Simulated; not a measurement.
# Collinear magnetic orders of FeSbO4

Does FeSbO4 prefer parallel or opposed moments?

Method: PBEsol with U = 4.5 eV on Fe d; plane-wave spin-polarised DFT, collinear, default PAW files, self-consistent single point.

### Step 1. Starting point

It takes space group Cmmm (No. 65, orthorhombic). Conventional cell: a = 6.473 Å, b = 6.698 Å, c = 3.075 Å, α = 90.00°, β = 90.00°, γ = 90.00°. Fe has 6 O at 2.00 to 2.06 Å nearest. Nearest to Sb lie 6 O at 1.96 to 2.01 Å. Nearest to O lie 1 Sb at 1.96 Å and 2 Fe at 2.00 Å. Nearest to O lie 2 Sb at 2.01 Å and 1 Fe at 2.06 Å. Farther neighbours and most contacts between anions are not listed.

Structure file:

```cif
data_structure
_symmetry_space_group_name_H-M 'P 1'
_symmetry_Int_Tables_number 1
_cell_length_a 4.6571
_cell_length_b 4.6571
_cell_length_c 3.0751
_cell_angle_alpha 90.000
_cell_angle_beta 90.000
_cell_angle_gamma 91.958
_cell_volume 66.66
loop_
_atom_site_label
_atom_site_type_symbol
_atom_site_fract_x
_atom_site_fract_y
_atom_site_fract_z
_atom_site_occupancy
Fe1 Fe 0.50000 0.50000 0.50000 1
Sb2 Sb 0.00000 0.00000 0.00000 1
O3 O 0.30264 0.30264 0.00000 1
O4 O 0.69736 0.69736 0.00000 1
O5 O 0.19291 0.80709 0.50000 1
O6 O 0.80709 0.19291 0.50000 1
```

### Step 2. Run 1 (ferro +)

The first start has every moment pointing the same way.

input.yaml

```yaml
crystal:
  lattice:
    - [3.2363364005, -3.3488517124, 0.0]
    - [3.2363364005, 3.3488517124, 0.0]
    - [0.0, 0.0, 3.07510828]
  atoms:
    - { symbol: Fe, position: [0.5, 0.5, 0.5], spin: 4.0 }
    - { symbol: Sb, position: [0.0, 0.0, 0.0] }
    - { symbol: O, position: [0.30264023, 0.30264023, 0.0] }
    - { symbol: O, position: [0.69735977, 0.69735977, 0.0] }
    - { symbol: O, position: [0.19291241, 0.80708759, 0.5] }
    - { symbol: O, position: [0.80708759, 0.19291241, 0.5] }
magnetization:
  spin_polarized: true
kpoints:
  mp_grid: { grid: [6, 6, 8] }
hamiltonian:
  xc: pbesol
  hubbard:
    sites: [{ species: Fe, l: d, u_eff: 4.5 }]
    projectors: ortho-atomic
scf:
  occupations: { method: fermi_dirac, width: 0.1 }
checkpoint:
  write: ground.run
  compress: false
  write_wavefunctions: false
  write_every: 100000
```

Command:

```bash
$ dft run input.yaml --threads 4 --pin off --max-ram 8192MiB --backend cpu --events-out ev --progress --plain --runs-dir out
```

Numbers of over 12 decimals in the logs are rounded to 6 here.

What it wrote:

```text
Engine: dft, aarch64-unknown-linux-gnu
Pseudopotentials: kind: paw
Pseudopotential: Fe, paw, valence charge 16, recommended cutoff 420 eV (normal), Fe.paw
Pseudopotential: Sb, paw, valence charge 15, recommended cutoff 420 eV (normal), Sb.paw
Pseudopotential: O, paw, valence charge 6, recommended cutoff 420 eV (normal), O.paw
Functional definition: PBEsol
  exchange = pbesol_x
  correlation = pbesol_c
Crystal: 6 atoms, lattice volume = 66.656 Å³
Basis set: ecut = 420 eV, 1291 PW (Γ)
Bands: 36, of which v1, the nominal top of the filled ones, is band 28 counted from 1 (27 counted from 0)
Symmetry: 8 space group operations
Space group: Cmmm (ITA 65), of the structure as read, at distance tolerance 4.1e-5 Å
Magnetic group: BNS 65.481 (UNI 579), of the structure as read, at distance tolerance 4.1e-5 Å
k-points: 65 of 288
Non-local potential: Fe, projectors of the file, l = 0: 3, l = 1: 2, l = 2: 3, l = 3: 1
Non-local potential: Sb, projectors of the file, l = 0: 2, l = 1: 2, l = 2: 2, l = 3: 2
Non-local potential: O, projectors of the file, l = 0: 2, l = 1: 2, l = 2: 1
PAW form: soft (Blöchl's): semilocal exchange-correlation on the pseudo side does not see the compensation charge
PAW frozen core: Fe, regenerated for the run's functional, and the local potential with it (the file was generated under x = pbe(κ = 0.804, μ = 0.219515), c = pbe(β = 0.066725))
PAW frozen core: Sb, regenerated for the run's functional, and the local potential with it (the file was generated under x = pbe(κ = 0.804, μ = 0.219515), c = pbe(β = 0.066725))
PAW frozen core: O, regenerated for the run's functional, and the local potential with it (the file was generated under x = pbe(κ = 0.804, μ = 0.219515), c = pbe(β = 0.066725))
PAW one-centre angular grid: Fe, 590 points (default); XC on 64 Gauss nodes
PAW one-centre angular grid: Sb, 590 points (default); XC on 64 Gauss nodes
PAW one-centre angular grid: O, 110 points (default); XC on 64 Gauss nodes
Initial density: superposition of atomic densities (chi_scale 0.1, normalization cell, long waves kept (reshape's long-wave potential 0.04 eV rms))
Starting moments: Σ|m| = 4 μB on 1 of 6 sites
Initial wavefunctions: pseudopotential atomic-orbital guess
Functional: x = pbesol(κ = 0.804, μ = 0.123457), c = pbesol(β = 0.046)
SCF iter   1: F=—  HF=-13097.417011 eV  |F-HF|=—  |Δ(HF+E_count)|=         —  Δρ=1.18e-1 (↑5.60e-2 ↓1.18e-1)  dr2=2.26e1  dr2_m=8.54e-1  M=3.771 μB ∫|m|=3.772 μB  β_m=0.30  ethr=3.10e-3  ⟨swp⟩=5.4  Hψ=18802  notcnv=0  defer=7
preconditioner: auto → Kerker (q_TF=auto, 2.642 Å⁻¹)  [metal: Δε(μ)=0.006 eV  Ē_g=18.157 eV  σ=0.100 eV  W_gap=0.02  n_scr=18 (ndim 8)  ℏωp=31.2 eV  f_vac=0.000  D(μ)=5.98/eV (n_scr^D=66)]
spin=Collinear: Kerker preconditioning applied to the charge; magnetization (m = ρ↑ − ρ↓) channel mixes plain (no charge-response kernel on spin).
SCF iter   2: F=—  HF=-13096.325600 eV  |F-HF|=—  |Δ(HF+E_count)|=    1.09e0  Δρ=7.55e-2 (↑4.80e-2 ↓7.55e-2)  dr2=3.69e0  dr2_m=1.32e0  M=4.993 μB ∫|m|=4.993 μB  β_m=1.00  ethr=3.10e-3  ⟨swp⟩=3.0  Hψ=10687  notcnv=0  defer=225
preconditioner: auto → Resta (q_TF=auto, 2.642 Å⁻¹)  ε∞=3.8  [insulator: Δε(μ)=0.497 eV  Ē_g=18.480 eV  σ=0.100 eV  W_gap=0.77  n_scr=18 (ndim 8)  ℏωp=31.2 eV  f_vac=0.000  D(μ)=0.06/eV (n_scr^D=0)  ε∞_Penn≈3.8]
spin=Collinear: Resta preconditioning applied to the charge; magnetization (m = ρ↑ − ρ↓) channel mixes plain (no charge-response kernel on spin).
SCF iter   3: F=—  HF=-13095.689572 eV  |F-HF|=—  |Δ(HF+E_count)|=   6.36e-1  Δρ=2.65e-2 (↑2.65e-2 ↓2.53e-2)  dr2=1.21e0  dr2_m=4.08e-3  M=4.997 μB ∫|m|=4.999 μB  β_m=0.30  ethr=3.10e-3  ⟨swp⟩=2.2  Hψ=8867  notcnv=0  defer=228
SCF iter   4: F=—  HF=-13095.975791 eV  |F-HF|=—  |Δ(HF+E_count)|=   2.86e-1  Δρ=1.67e-2 (↑1.08e-2 ↓1.67e-2)  dr2=2.33e-1  dr2_m=1.83e-2  M=4.987 μB ∫|m|=4.989 μB  β_m=0.30  ethr=2.19e-3  ⟨swp⟩=2.5  Hψ=8476  notcnv=0  defer=224
SCF iter   5: F=—  HF=-13096.138895 eV  |F-HF|=—  |Δ(HF+E_count)|=   1.63e-1  Δρ=9.19e-3 (↑4.76e-3 ↓9.19e-3)  dr2=1.02e-1  dr2_m=7.26e-3  M=4.999 μB ∫|m|=5.002 μB  β_m=1.00  ethr=4.23e-4  ⟨swp⟩=2.2  Hψ=9182  notcnv=0  defer=226
SCF iter   6: F=—  HF=-13096.199112 eV  |F-HF|=—  |Δ(HF+E_count)|=   6.02e-2  Δρ=2.95e-3 (↑2.95e-3 ↓2.71e-3)  dr2=2.35e-2  dr2_m=3.28e-4  M=4.999 μB ∫|m|=5.004 μB  β_m=0.30  ethr=1.86e-4  ⟨swp⟩=2.0  Hψ=6217  notcnv=0  defer=225
SCF iter   7: F=—  HF=-13096.249130 eV  |F-HF|=—  |Δ(HF+E_count)|=   5.00e-2  Δρ=1.93e-3 (↑1.93e-3 ↓1.66e-3)  dr2=9.50e-3  dr2_m=3.61e-4  M=4.999 μB ∫|m|=5.004 μB  β_m=0.30  ethr=4.27e-5  ⟨swp⟩=1.8  Hψ=5102  notcnv=0  defer=221
Mixer restart at iter 7: flushing history
spin-set hold released at iteration 7 (site moments contracting): the magnetisation degrees of freedom join the quasi-Newton model from the next iteration; the mixer history was flushed
SCF iter   8: F=—  HF=-13096.273917 eV  |F-HF|=—  |Δ(HF+E_count)|=   2.48e-2  Δρ=1.17e-3 (↑1.17e-3 ↓1.12e-3)  dr2=1.78e-3  dr2_m=4.16e-4  M=4.999 μB ∫|m|=5.004 μB  β_m=0.61  ethr=1.73e-5  ⟨swp⟩=2.1  Hψ=5998  notcnv=0  defer=221
SCF iter   9: F=—  HF=-13096.301792 eV  |F-HF|=—  |Δ(HF+E_count)|=   2.79e-2  Δρ=2.02e-3 (↑1.06e-3 ↓2.02e-3)  dr2=5.42e-3  dr2_m=2.20e-4  M=5.000 μB ∫|m|=5.005 μB  β_m=0.52  ethr=3.24e-6  ⟨swp⟩=2.0  Hψ=8509  notcnv=0  defer=220
SCF iter  10: F=—  HF=-13096.301152 eV  |F-HF|=—  |Δ(HF+E_count)|=   6.41e-4  Δρ=4.54e-4 (↑2.43e-4 ↓4.54e-4)  dr2=8.85e-5  dr2_m=3.63e-5  M=5.000 μB ∫|m|=5.005 μB  β_m=0.76  ethr=3.24e-6  ⟨swp⟩=2.0  Hψ=8376  notcnv=0  defer=219
SCF iter  11: F=—  HF=-13096.301263 eV  |F-HF|=—  |Δ(HF+E_count)|=   1.12e-4  Δρ=2.21e-4 (↑1.64e-4 ↓2.21e-4)  dr2=6.36e-5  dr2_m=4.27e-6  M=5.000 μB ∫|m|=5.005 μB  β_m=0.73  ethr=1.61e-7  ⟨swp⟩=2.0  Hψ=7281  notcnv=0  defer=219
SCF iter  12: F=—  HF=-13096.301259 eV  |F-HF|=—  |Δ(HF+E_count)|=   3.97e-6  Δρ=6.52e-5 (↑4.91e-5 ↓6.52e-5)  dr2=5.51e-6  dr2_m=4.16e-7  M=5.000 μB ∫|m|=5.005 μB  β_m=0.70  ethr=1.16e-7  ⟨swp⟩=2.0  Hψ=6386  notcnv=0  defer=219
SCF iter  13: F=—  HF=-13096.301259 eV  |F-HF|=—  |Δ(HF+E_count)|=   5.84e-7  Δρ=1.21e-5 (↑1.21e-5 ↓1.11e-5)  dr2=1.63e-7  dr2_m=2.44e-8  M=5.000 μB ∫|m|=5.005 μB  β_m=0.82  ethr=1.00e-8  ⟨swp⟩=2.0  Hψ=5892  notcnv=0  defer=219
SCF iter  14: F=-13096.301259 eV  HF=-13096.301259 eV  |F-HF|=5.71e-8  |Δ(HF+E_count)|=   8.38e-8  Δρ=7.19e-6 (↑7.19e-6 ↓5.84e-6)  dr2=7.06e-8  dr2_m=2.01e-9  M=5.000 μB ∫|m|=5.005 μB  ethr=1.82e-10  ⟨swp⟩=2.7  Hψ=9312  notcnv=0
SCF 1 converged in 14 iterations: F = -13096.301259 eV  dr2 = 7.06e-8
  greatest PAW one-centre occupation: 1.002 electrons in one spin orbital (limit 2), on the Fe atom at site 0 (counted from 0), in its partial waves of l = 1
SCF converged after 14 iterations
Magnetization: 4.9995 μB (29.9998 up, 25.0002 down)
Absolute magnetization: 5.0054 μB (∫|ρ↑−ρ↓|, with the PAW one-centre terms)
Spin contamination: 0.0047 ħ² per cell (⟨S²⟩ above its minimum at these occupations)
Per-site moments (μB) at R_I (Å): [(3.964474, 0.824581), (0.011804, 0.808043), (0.193686, 0.808043), (0.193686, 0.808043), (0.090876, 0.828449), (0.090876, 0.828449)]
Free energy (F): -13096.301259 eV
Harris-Foulkes:  -13096.301259 eV  (|F-HF|=5.71e-8)
Internal energy: -13096.300936 eV  (E = F + TS)
E sigma→0 (E₀):  -13096.301097 eV
Entropy (-TS):   -0.000323 eV (-0.054 meV/atom)
Fermi energy:    10.495669 eV
--- Per-component energies (eV) ---
  E_band       = -518.050215
  E_kinetic    = 1243.478154
  E_local      = -5484.148209  (includes V_loc(G=0)·N_el)
  E_nonlocal   = 793.377468
  E_hartree    = 2251.324600
  E_xc         = -541.413116
  E_vxc        = -616.343482  (∫ρ·V_xc dr)
  E_hubbard    = 1.521026  (on-site DFT+U / exact-exchange correction)
  E_vhub       = -10.068419  (the Hubbard potential's part of the band-sum identity)
  E_paw        = -6453.207396  (= ΣΔE_a)
  E_vpaw       = -947.021174  (= ΣTr[D̂ρ^β])
  E_aug_tail   = 0.010441  (compensation charges beyond the density's cutoff)
  E_ewald      = -4907.896115
  E_core_change = 0.652210  (= ΣΔE_core)
  E_smearing   = -0.000323  (= −TS)
  E_closure    = 0.000000  (closes the sum)
  Σ components = -13096.301259   (vs F -13096.301259, Δ=0.00e0)
Occupation matrices written to <dir>
```

Elapsed: 6.4 s, on 4 threads of Arm Neoverse V1, shared host; peak memory 0.58 GiB; 24 s of CPU time.

Site moment by atom:

```
atom  site moment (μB)
 Fe1              3.96
 Sb2              0.01
  O3              0.19
  O4              0.19
  O5              0.09
  O6              0.09
```

The run ends ferromagnetic, with moments up to 3.96 μB.

### Step 3. Run 2 (antiferro q=(0,0,1/2) +−)

Wavevectors q are in fractions of the reciprocal vectors of the first cell as typed.

Now an order with opposed moments, at the same cutoff and smearing.

To compare like with like, the orbital state of the lowest run so far is carried over.

The cell is doubled to 12 atoms to hold this order.

input.yaml

```yaml
crystal:
  lattice:
    - [3.2363364005, -3.3488517124, 0.0]
    - [3.2363364005, 3.3488517124, 0.0]
    - [0.0, 0.0, 6.15021656]
  atoms:
    - { symbol: Fe, position: [0.5, 0.5, 0.25], spin: 4.0 }
    - { symbol: Fe, position: [0.5, 0.5, 0.75], spin: -4.0 }
    - { symbol: Sb, position: [0.0, 0.0, 0.0] }
    - { symbol: Sb, position: [0.0, 0.0, 0.5] }
    - { symbol: O, position: [0.30264023, 0.30264023, 0.0] }
    - { symbol: O, position: [0.30264023, 0.30264023, 0.5] }
    - { symbol: O, position: [0.69735977, 0.69735977, 0.0] }
    - { symbol: O, position: [0.69735977, 0.69735977, 0.5] }
    - { symbol: O, position: [0.19291241, 0.80708759, 0.25] }
    - { symbol: O, position: [0.19291241, 0.80708759, 0.75] }
    - { symbol: O, position: [0.80708759, 0.19291241, 0.25] }
    - { symbol: O, position: [0.80708759, 0.19291241, 0.75] }
magnetization:
  spin_polarized: true
kpoints:
  mp_grid: { grid: [6, 6, 4] }
hamiltonian:
  xc: pbesol
  hubbard:
    occupation_matrices:
      a0_more:
        matrix:
          - [0.9948, 0.0, 0.0, -0.0023, 0.0]
          - [0.0, 0.9933, 0.0, 0.0, 0.0]
          - [0.0, 0.0, 0.9973, 0.0, 0.0]
          - [-0.0023, 0.0, 0.0, 0.9953, 0.0]
          - [0.0, 0.0, 0.0, 0.0, 0.9974]
      a0_less:
        matrix:
          - [0.1142, 0.0, 0.0, 0.0893, 0.0]
          - [0.0, 0.3206, 0.0, 0.0, 0.0]
          - [0.0, 0.0, 0.1098, 0.0, 0.0]
          - [0.0893, 0.0, 0.0, 0.1986, 0.0]
          - [0.0, 0.0, 0.0, 0.0, 0.1054]
    sites:
      - { site: 0, l: d, u_eff: 4.5, starting_ns: [{ spin: up, occupation_matrix: a0_more }, { spin: down, occupation_matrix: a0_less }] }
      - { site: 1, l: d, u_eff: 4.5, starting_ns: [{ spin: up, occupation_matrix: a0_less }, { spin: down, occupation_matrix: a0_more }] }
    projectors: ortho-atomic
scf:
  occupations: { method: fermi_dirac, width: 0.1 }
  lower_state_search: "off"
checkpoint:
  write: ground.run
  compress: false
  write_wavefunctions: false
  write_every: 100000
```

What it wrote:

```text
[...]
Crystal: 12 atoms, lattice volume = 133.312 Å³
Basis set: ecut = 420 eV, 2593 PW (Γ)
Bands: 71, of which v1, the nominal top of the filled ones, is band 55 counted from 1 (54 counted from 0)
Symmetry: 8 space group operations
[...]
k-points: 39 of 144
[...]
Starting moments: Σ|m| = 8 μB on 2 of 12 sites
Starting magnetic order: antiferromagnet; a translation exchanges its spin sublattices: spin-degenerate at every k-point
[...]
the translation (0, 0, 0.5) carries every atom to within crystal.symmetry.tolerance of an atom of its element with the starting moment reversed, but both spin channels are solved: the dense FFT box has an odd point count along it
SCF iter   1: F=—  HF=-26194.828271 eV  |F-HF|=—  |Δ(HF+E_count)|=         —  Δρ=6.37e-2 (↑6.37e-2 ↓6.37e-2)  dr2=2.37e1  dr2_m=1.68e-1  M=-0.000 μB ∫|m|=7.582 μB  β_m=0.30  ethr=3.10e-3  ⟨swp⟩=5.2  Hψ=20926  notcnv=0  defer=135
[...]
SCF iter  15: F=-26192.692498 eV  HF=-26192.692498 eV  |F-HF|=6.29e-10  |Δ(HF+E_count)|=   3.74e-9  Δρ=8.93e-7 (↑8.90e-7 ↓8.93e-7)  dr2=3.36e-9  dr2_m=1.23e-10  M=-0.000 μB ∫|m|=9.049 μB  ethr=7.01e-11  ⟨swp⟩=1.0  Hψ=15382  notcnv=0
SCF 1 converged in 15 iterations: F = -26192.692498 eV  dr2 = 3.36e-9
[...]
SCF converged after 15 iterations
an eigenvalue changed by more than its tolerance at an iteration that met the thresholds in force, so the SCF went on 1 time: the last check found none over its tolerance
Magnetization: -0.0000 μB (55.0000 up, 55.0000 down)
Absolute magnetization: 9.0573 μB (∫|ρ↑−ρ↓|, with the PAW one-centre terms)
[...]
Per-site moments (μB) at R_I (Å): [(3.938978, 0.824581), (-3.938978, 0.824581), (-2.6564363963918145e-10, 0.808043), (-2.6564372486790316e-10, 0.808043), (1.0962199548357063e-8, 0.808043), (1.0962199286420167e-8, 0.808043), (1.096219938401404e-8, 0.808043), (1.0962199425231571e-8, 0.808043), (0.048595, 0.828449), (-0.048595, 0.828449), (0.048595, 0.828449), (-0.048595, 0.828449)]
Free energy (F): -26192.692498 eV
[...]
Internal energy: -26192.692454 eV  (E = F + TS)
E sigma→0 (E₀):  -26192.692476 eV
Entropy (-TS):   -0.000044 eV (-0.004 meV/atom)
Fermi energy:    10.521526 eV
[...]
--- Specified on-site occupations, and those of the state reported ---
  electrons in the specified blocks: 11.6534 specified, 11.6784 found
  site 0 (l=d) ↓: largest change of an orbital's occupation 0.0073; electrons 0.8486 specified, 0.8650 found; spectral distance 0.0094
  site 1 (l=d) ↑: largest change of an orbital's occupation 0.0073; electrons 0.8486 specified, 0.8650 found; spectral distance 0.0094
[...]
Occupation matrices written to <dir>
```

The job ended after 21 s (4 threads; peak memory 1 GiB).

Site moment by atom:

```
atom  site moment (μB)
 Fe1              3.94
 Fe2             -3.94
 Sb3              0.00
 Sb4              0.00
  O5              0.00
  O6              0.00
  O7              0.00
  O8              0.00
  O9              0.05
 O10             -0.05
 O11              0.05
 O12             -0.05
```

The run ends antiferromagnetic, with moments up to 3.94 μB, 7.50 meV an atom below the first run in free energy.

### Step 4. Run 3 (antiferro q=(1/2,1/2,0) +−)

The density is converged from the given moments; the state reached depends on that start.

To compare like with like, the orbital state of the lowest run so far is carried over.

This order needs a doubled cell of 12 atoms.

This run holds the same structure in another cell (a 4.657 → 9.314 Å, b 4.657 → 6.473 Å, c 6.150 → 3.075 Å, γ 92.0 → 46.0°).

input.yaml

```yaml
crystal:
  lattice:
    - [6.472672801, -6.6977034248, 0.0]
    - [6.472672801, 0.0, 0.0]
    - [0.0, 0.0, 3.07510828]
  atoms:
    - { symbol: Fe, position: [0.0, 0.5, 0.5], spin: 4.0 }
    - { symbol: Fe, position: [0.5, 0.5, 0.5], spin: -4.0 }
    - { symbol: Sb, position: [0.0, 0.0, 0.0] }
    - { symbol: Sb, position: [0.5, 0.0, 0.0] }
    - { symbol: O, position: [0.0, 0.30264023, 0.0] }
    - { symbol: O, position: [0.5, 0.30264023, 0.0] }
    - { symbol: O, position: [0.0, 0.69735977, 0.0] }
    - { symbol: O, position: [0.5, 0.69735977, 0.0] }
    - { symbol: O, position: [0.69291241, 0.80708759, 0.5] }
    - { symbol: O, position: [0.19291241, 0.80708759, 0.5] }
    - { symbol: O, position: [0.30708759, 0.19291241, 0.5] }
    - { symbol: O, position: [0.80708759, 0.19291241, 0.5] }
magnetization:
  spin_polarized: true
kpoints:
  mp_grid: { grid: [3, 6, 8] }
hamiltonian:
  xc: pbesol
  hubbard:
    occupation_matrices:
      a0_more:
        matrix:
          - [0.9945, 0.0, 0.0, -0.0025, 0.0]
          - [0.0, 0.9915, 0.0, 0.0, 0.0]
          - [0.0, 0.0, 0.9972, 0.0, 0.0]
          - [-0.0025, 0.0, 0.0, 0.9938, 0.0]
          - [0.0, 0.0, 0.0, 0.0, 0.9972]
      a0_less:
        matrix:
          - [0.1172, 0.0, 0.0, 0.0889, 0.0]
          - [0.0, 0.3265, 0.0, 0.0, 0.0]
          - [0.0, 0.0, 0.1105, 0.0, 0.0]
          - [0.0889, 0.0, 0.0, 0.2059, 0.0]
          - [0.0, 0.0, 0.0, 0.0, 0.105]
    sites:
      - { site: 0, l: d, u_eff: 4.5, starting_ns: [{ spin: up, occupation_matrix: a0_more }, { spin: down, occupation_matrix: a0_less }] }
      - { site: 1, l: d, u_eff: 4.5, starting_ns: [{ spin: up, occupation_matrix: a0_less }, { spin: down, occupation_matrix: a0_more }] }
    projectors: ortho-atomic
scf:
  occupations: { method: fermi_dirac, width: 0.1 }
  lower_state_search: "off"
checkpoint:
  write: ground.run
  compress: false
  write_wavefunctions: false
  write_every: 100000
```

What it wrote:

```text
[...]
Crystal: 12 atoms, lattice volume = 133.312 Å³
Basis set: ecut = 420 eV, 2593 PW (Γ)
Bands: 71, of which v1, the nominal top of the filled ones, is band 55 counted from 1 (54 counted from 0)
Symmetry: 8 space group operations
[...]
k-points: 40 of 144
[...]
Starting moments: Σ|m| = 8 μB on 2 of 12 sites
[...]
Free energy (F): -26192.643571 eV
[...]
Internal energy: -26192.643229 eV  (E = F + TS)
E sigma→0 (E₀):  -26192.643400 eV
Entropy (-TS):   -0.000342 eV (-0.029 meV/atom)
Fermi energy:    10.581063 eV
[...]
--- Specified on-site occupations, and those of the state reported ---
  electrons in the specified blocks: 11.6786 specified, 11.6634 found
[...]
Occupation matrices written to <dir>
[key lines of the parts left out:]
SCF converged after 15 iterations
Magnetization: 0.0000 μB (55.0000 up, 55.0000 down)
```

Wall time 11 s (4 threads); peak memory 1 GiB.

Site moment by atom:

```
atom  site moment (μB)
 Fe1              3.96
 Fe2             -3.96
 Sb3              0.00
 Sb4              0.00
  O5              0.17
  O6             -0.17
  O7              0.17
  O8             -0.17
  O9              0.05
 O10             -0.05
 O11              0.05
 O12             -0.05
```

The run ends antiferromagnetic, with moments up to 3.96 μB, 3.42 meV an atom below the first run in free energy.

(Continued in part 2 of 2.)

[Logs and program files are shortened in this print: banners, set-up blocks, solver, clock and traceback lines can be left out without a mark of their own.]

[Logs are printed without paths, hosts, clocks, repeated set-up lines and the standing remarks that a program may print on its own settings, such as how far it seeks lower states.]

[Hosts, paths, dates, database ids (printed as entryN), source tags and the programs' standing remarks are cut or masked in the printed files.]

[Where a cell is said to come from a database of computed structures, the database is the Materials Project.]
